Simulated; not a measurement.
# What CsPbF3 (Pm-3m) distorts into, part 2 of 3

Which phase does CsPbF3 (Pm-3m) fall into along its unstable mode, and how much energy does it gain?

DFT PBEsol, scalar-relativistic, plane waves, PAW; PAW set soft_1.

So far, highest frequency on the path or at a solved wavevector (cm⁻¹): step 2 (response at finite wavevector) 423. Also lowest frequency on the path (cm⁻¹): step 2 -68.3.

### 6. Relaxing from the distorted cell

Starting from the lowest point found, all atoms and the cell are let go, so that strain and other modes of the same symmetry can join in.

input.yaml reads:

```yaml
crystal:
  lattice:
    - [4.8142946559, 4.8142946559, 0.0]
    - [4.8142946559, 0.0, 4.8142946559]
    - [4.8142946559, 0.0, -4.8142946559]
  atoms:
    - { symbol: Cs, position: [0.5, 0.25, 0.75] }
    - { symbol: Cs, position: [0.5, 0.75, 0.25] }
    - { symbol: Pb, position: [0.0, 0.0, 0.0] }
    - { symbol: Pb, position: [0.0, 0.5, 0.5] }
    - { symbol: F, position: [0.0, 0.25, 0.25] }
    - { symbol: F, position: [0.0, 0.75, 0.75] }
    - { symbol: F, position: [0.5, 0.7032641818, 0.7967358182] }
    - { symbol: F, position: [0.5, 0.2967358182, 0.2032641818] }
    - { symbol: F, position: [0.0934716365, 0.2032641818, 0.7032641818] }
    - { symbol: F, position: [-0.0934716365, 0.7967358182, 0.2967358182] }
kpoints:
  mp_grid: { grid: [6, 6, 6] }
hamiltonian:
  xc: pbesol
  pseudopotentials: { kind: paw, paw: { folder: soft_1 }, xc_functional: pbe }
scf:
  occupations: { method: fixed }
output:
  forces: true
  stress: true
  eigenvalues: true
relax:
  adjacent_minimum: "off"
  f_tol: 0.002
  max_steps: 120
  cell: { stress_tol: 0.03 }
```

Run with:

```
$ dft run input.yaml --threads 4 --pin off --max-ram 10240MiB --backend cpu --events-out ev --progress --plain --runs-dir out
```

Numbers of over 12 decimals in the logs are rounded to 6 here.

The log of the run:

```text
[...]
Crystal: 10 atoms, lattice volume = 223.166 Å³
Basis set: ecut = 420 eV, 4285 PW (Γ), exchange–correlation on 96×96×96 points (8 copies of the dense FFT grid, shifted against one another)
Bands: 54, of which v1, the nominal top of the filled ones, is band 44 counted from 1 (43 counted from 0)
Symmetry: 16 space group operations
[...]
k-points: 30 of 216
[...]
SCF iter   1: F=—  HF=-39504.585548 eV  |F-HF|=—  |Δ(HF+E_count)|=         —  Δρ=1.25e-1  dr2=2.92e1  ethr=3.10e-3  ⟨swp⟩=5.2  Hψ=6235  notcnv=0  defer=204
[...]
SCF iter  10: F=-39496.966395 eV  HF=-39496.966395 eV  |F-HF|=1.56e-8  |Δ(HF+E_count)|=   4.26e-7  Δρ=1.41e-6  dr2=8.16e-9  ethr=1.14e-10  ⟨swp⟩=15.5  Hψ=9835  notcnv=0
SCF 1 converged in 10 iterations: F = -39496.966395 eV  dr2 = 8.16e-9
[...]
relax step   1: F+E_penalty+E_count = -39496.96639510 eV  Δ(F+E_penalty+E_count) = +0.000e0 eV  max|allowed force component| = 8.839e-4 eV/Å  Δτ_max = 0.0000 Å  P = -0.631 GPa  Ω = 223.166 Å³  (10 SCF iters, dr2 threshold 1.00e-7 eV, accepted)
Crystal: 10 atoms, lattice volume = 217.959 Å³
Basis set: ecut = 420 eV, 4281 PW (Γ), exchange–correlation on 96×96×96 points (8 copies of the dense FFT grid, shifted against one another)
[...]
iter 1 solved again at ethr=1.67e-5 eV; its pass at ethr=3.10e-3 eV (dr2=1.47e-2 eV) is discarded
[...]
SCF iter   7: F=-39496.987321 eV  HF=-39496.987321 eV  |F-HF|=6.25e-8  |Δ(HF+E_count)|=   1.93e-7  Δρ=9.86e-6  dr2=1.41e-7  ethr=1.14e-9  ⟨swp⟩=4.2  Hψ=6775  notcnv=0
SCF 2 converged in 7 iterations: F = -39496.987321 eV  dr2 = 1.41e-7
relax step   2: F+E_penalty+E_count = -39496.98732132 eV  Δ(F+E_penalty+E_count) = -2.093e-2 eV  max|allowed force component| = 2.410e-2 eV/Å  Δτ_max = 0.0227 Å  P = +0.370 GPa  Ω = 217.959 Å³  energy of the carried Pulay correction = +6.678e-3 eV  (7 SCF iters, dr2 threshold 1.00e-6 eV, accepted)
Crystal: 10 atoms, lattice volume = 219.161 Å³
Basis set: ecut = 420 eV, 4305 PW (Γ), exchange–correlation on 96×96×96 points (8 copies of the dense FFT grid, shifted against one another)
[...]
SCF iter   5: F=-39496.988875 eV  HF=-39496.988875 eV  |F-HF|=5.52e-8  |Δ(HF+E_count)|=   1.82e-6  Δρ=1.22e-5  dr2=3.48e-7  ethr=7.91e-10  ⟨swp⟩=12.2  Hψ=9134  notcnv=0
SCF 3 converged in 5 iterations: F = -39496.988875 eV  dr2 = 3.48e-7
[...]
relax step   3: F+E_penalty+E_count = -39496.98887468 eV  Δ(F+E_penalty+E_count) = -1.553e-3 eV  max|allowed force component| = 1.238e-2 eV/Å  Δτ_max = 0.0157 Å  P = +0.044 GPa  Ω = 219.161 Å³  energy of the carried Pulay correction = +5.105e-3 eV  (5 SCF iters, dr2 threshold 6.96e-7 eV, accepted)
[...]
relax step   4: F+E_penalty+E_count = -39496.98955515 eV  Δ(F+E_penalty+E_count) = -6.805e-4 eV  max|allowed force component| = 2.161e-3 eV/Å  Δτ_max = 0.0168 Å  P = +0.015 GPa  Ω = 219.051 Å³  energy of the carried Pulay correction = +5.246e-3 eV  (7 SCF iters, dr2 threshold 1.67e-8 eV, accepted)
[...]
relax step   5: F+E_penalty+E_count = -39496.98968723 eV  Δ(F+E_penalty+E_count) = -1.321e-4 eV  max|allowed force component| = 2.953e-4 eV/Å  Δτ_max = 0.0063 Å  P = -0.000 GPa  Ω = 219.010 Å³  energy of the carried Pulay correction = +5.295e-3 eV  (7 SCF iters, dr2 threshold 1.18e-8 eV, accepted)
[...]
relax step   6: F+E_penalty+E_count = -39496.98564220 eV  Δ(F+E_penalty+E_count) = +4.045e-3 eV  max|allowed force component| = 2.928e-4 eV/Å  Δτ_max = 0.0000 Å  P = -0.043 GPa  Ω = 219.010 Å³  stress off target by 6.47e-2 GPa  SCF on the basis re-selected at this cell (its energy is not comparable with the rows above)  (7 SCF iters)
[...]
relax step   7: F+E_penalty+E_count = -39496.98603399 eV  Δ(F+E_penalty+E_count) = -3.918e-4 eV  max|allowed force component| = 1.088e-5 eV/Å  Δτ_max = 0.0035 Å  P = -0.003 GPa  Ω = 218.759 Å³  energy of the carried Pulay correction = +3.205e-4 eV  (7 SCF iters, dr2 threshold 1.05e-8 eV, accepted)
[...]
SCF iter   4: F=-39496.985660 eV  HF=-39496.985660 eV  |F-HF|=0.00e0  |Δ(HF+E_count)|=   5.92e-9  Δρ=9.32e-8  dr2=1.13e-11  ethr=1.00e-12  ⟨swp⟩=14.8  Hψ=10916  notcnv=0
SCF 8 converged in 4 iterations: F = -39496.985660 eV  dr2 = 1.13e-11
relax step   8: F+E_penalty+E_count = -39496.98565983 eV  Δ(F+E_penalty+E_count) = +3.742e-4 eV  max|allowed force component| = 1.391e-5 eV/Å  Δτ_max = 0.0000 Å  P = -0.005 GPa  Ω = 218.759 Å³  stress off target by 5.96e-3 GPa  SCF on the basis re-selected at this cell (its energy is not comparable with the rows above)  (4 SCF iters)
[...]
SCF converged after 4 iterations
Free energy (F): -39496.985660 eV
[...]
Internal energy: -39496.985660 eV  (E = F + TS)
E sigma→0 (E₀):  -39496.985660 eV
Fermi energy:    5.424964 eV
[...]
--- Forces (eV/Å), atoms counted from 1 ---
  atom   1  Cs    -0.00000000     0.00000000     0.00000000
  atom   2  Cs    -0.00000000    -0.00000000     0.00000000
  atom   3  Pb     0.00000000    -0.00000000     0.00000000
  atom   4  Pb     0.00000000     0.00000000     0.00000000
  atom   5  F      0.00000000     0.00000000    -0.00000000
  atom   6  F      0.00000000     0.00000000     0.00000000
  atom   7  F      0.00000000     0.00000000     0.00001391
  atom   8  F      0.00000000     0.00000000    -0.00001391
  atom   9  F      0.00000000    -0.00001391     0.00000000
  atom  10  F      0.00000000     0.00001391     0.00000000
  max |Σ_I F_I| component: 8.67e-19 eV/Å
--- Stress (GPa, compression-positive) ---
       -0.002586      -0.000000       0.000000
       -0.000000      -0.005959       0.000000
        0.000000       0.000000      -0.005959
  P = ⅓ Tr σ = -0.0048 GPa (-0.048 kbar)
--- Band table (eV; the first three rows and the last of 30) ---
  k-point 0: bands = [... 40 lower, 2.2631, 2.2741, 2.3750, 5.4250, 8.2968, 8.4156, 8.4156, 10.3043, ... 6 higher]
  k-point 1: bands = [... 40 lower, 2.2431, 2.2627, 2.4967, 5.1097, 8.5512, 8.6210, 8.7672, 10.2557, ... 6 higher]
  k-point 2: bands = [... 40 lower, 2.2448, 2.2536, 2.8217, 4.3893, 9.1364, 9.1654, 9.5340, 10.1796, ... 6 higher]
  k-point 29: bands = [... 40 lower, 2.1804, 2.3612, 3.6802, 4.5197, 8.5892, 9.3635, 9.3635, 10.8832, ... 6 higher]
--- Relaxed structure (6 steps of the walk, 6 accepted, 2 SCFs on fresh bases) ---
  F+E_penalty+E_count = -39496.98565983 eV   max|allowed force component| = 1.391e-5 eV/Å   (the final SCF, on the basis selected at the relaxed cell)
  cell:  # Å, volume = 218.7591 Å³
    - [4.852630, 4.747659, 0]
    - [4.852630, 0, 4.747659]
    - [4.852630, 0, -4.747659]
  atoms:
    - { symbol: Cs, position: [0.5, 0.250000, 0.750000] }
    - { symbol: Cs, position: [0.5, 0.750000, 0.250000] }
    - { symbol: Pb, position: [0, 0, 0] }
    - { symbol: Pb, position: [0, 0.5, 0.5] }
    - { symbol: F, position: [0, 0.25, 0.25] }
    - { symbol: F, position: [0, 0.750000, 0.750000] }
    - { symbol: F, position: [0.5, 0.696508, 0.803492] }
    - { symbol: F, position: [0.5, 0.303492, 0.196508] }
    - { symbol: F, position: [0.106985, 0.196508, 0.696508] }
    - { symbol: F, position: [-0.106985, 0.803492, 0.303492] }
```

Run time: 47 s. Hardware: 4 threads of Arm Neoverse V2, shared host; peak memory 0.81 GiB; 3.1 min of CPU time.

The steps of the relaxation:

| step | energy less that of the first step (eV) | largest force component (eV/Å) | pressure (GPa) | volume (Å³) |
| --- | --- | --- | --- | --- |
| 1 | 0.0000 | 0.0009 | -0.63 | 223.17 |
| 2 | -0.0209 | 0.0241 | 0.37 | 217.96 |
| 3 | -0.0225 | 0.0124 | 0.04 | 219.16 |
| 4 | -0.0232 | 0.0022 | 0.02 | 219.05 |
| 5 | -0.0233 | 0.0003 | 0.00 | 219.01 |
| 6* | -0.0192 | 0.0003 | -0.04 | 219.01 |
| 7 | -0.0196 | 0.0000 | 0.00 | 218.76 |
| 8* | -0.0193 | 0.0000 | 0.00 | 218.76 |

Relaxation steps marked * repeat the geometry before them on a plane-wave basis chosen anew for their cell, so energy and pressure can jump there.

The run keeps the 16 symmetry operations that it works with, so distortions that break them were not tested.

| conventional cell, symmetrised | before | after | change |
| --- | --- | --- | --- |
| a (Å) | 6.808 | 6.714 | -1.4 % |
| b (Å) | 6.808 | 6.714 | -1.4 % |
| c (Å) | 9.629 | 9.705 | +0.8 % |
| volume (Å³/atom) | 22.32 | 21.88 | -2.0 % |

The atoms that moved most (Å, as changes of fractional coordinates times the final cell):

| atom | dx | dy | dz | length |
| --- | --- | --- | --- | --- |
| F7 | 0.000 | 0.000 | -0.064 | 0.064 |
| F8 | 0.000 | 0.000 | 0.064 | 0.064 |
| F10 | 0.000 | -0.064 | 0.000 | 0.064 |
| F9 | 0.000 | 0.064 | 0.000 | 0.064 |

This step gave:

* pressure: -0.004834 GPa
* gap on the k-mesh: 2.872 eV
* volume per atom: 21.88 Å³

The distorted start has space group I4/mcm; the relaxation ends in I4/mcm.

### 7. The new phase in its own primitive cell

The relaxed structure is symmetrised, reduced to its primitive cell and relaxed tightly, as its phonons need.

input.yaml, the sections that differ from step 6:

```yaml
crystal:
  lattice:
    - [-3.3571015355, 3.3571015355, 4.8526303637]
    - [3.3571015355, -3.3571015355, 4.8526303637]
    - [3.3571015355, 3.3571015355, -4.8526303637]
  atoms:
    - { symbol: Cs, position: [0.75, 0.25, 0.5] }
    - { symbol: Cs, position: [0.25, 0.75, 0.5] }
    - { symbol: Pb, position: [0.0, 0.0, 0.0] }
    - { symbol: Pb, position: [0.5, 0.5, 0.0] }
    - { symbol: F, position: [0.25, 0.25, 0.0] }
    - { symbol: F, position: [0.75, 0.75, 0.0] }
    - { symbol: F, position: [0.8034923414, 0.6965076586, 0.5] }
    - { symbol: F, position: [0.1965076586, 0.3034923414, 0.5] }
    - { symbol: F, position: [0.6965076586, 0.1965076586, 0.8930153172] }
    - { symbol: F, position: [0.3034923414, 0.8034923414, 0.1069846828] }
relax:
  adjacent_minimum: "off"
  f_tol: 0.001
  max_steps: 60
  cell: { stress_tol: 0.01 }
# kpoints, hamiltonian, scf, output: as in step 6
```

The log of the run:

```text
[...]
Crystal: 10 atoms, lattice volume = 218.759 Å³
Basis set: ecut = 420 eV, 4313 PW (Γ), exchange–correlation on 96×96×96 points (8 copies of the dense FFT grid, shifted against one another)
Bands: 54, of which v1, the nominal top of the filled ones, is band 44 counted from 1 (43 counted from 0)
Symmetry: 16 space group operations
[...]
k-points: 30 of 216
[...]
- { symbol: Pb, position: [0.0, 0.0, 0.0] }
    - { symbol: Pb, position: [0.500000, 0.500000, 0.0] }
    - { symbol: F, position: [0.250000, 0.250000, 0.0] }
    - { symbol: F, position: [0.750000, 0.750000, 0.0] }
    - { symbol: F, position: [0.803492, 0.696508, 0.500000] }
    - { symbol: F, position: [0.196508, 0.3034923414, 0.500000] }
    - { symbol: F, position: [0.696508, 0.196508, 0.893015] }
    - { symbol: F, position: [0.303492, 0.803492, 0.106985] }
[key lines of the parts left out:]
SCF converged after 6 iterations
Free energy (F): -39496.985660 eV
Fermi energy:    5.424963 eV
P = ⅓ Tr σ = -0.0048 GPa (-0.048 kbar)
```

Run time: 13 s. Hardware: 4 threads; peak memory 0.79 GiB; 51 s of CPU time.

Little changed from the start: no atom moved by 0.005 Å and no cell edge by 0.1 %.

This step gave:

* pressure: -0.004835 GPa
* direct gap on mesh: 2.872 eV

The largest force component left is 0.0100 meV/Å and the pressure is -0.005 GPa, within the tolerances set. The cell now holds 21.88 Å³/atom.

[end of part 2 of 3]

[Logs are printed without paths, hosts, clocks, repeated set-up lines and the standing remarks that a program may print on its own settings, such as how far it seeks lower states.]

[Hosts, paths, dates, database ids (printed as entryN), source tags and the programs' standing remarks are cut or masked in the printed files.]
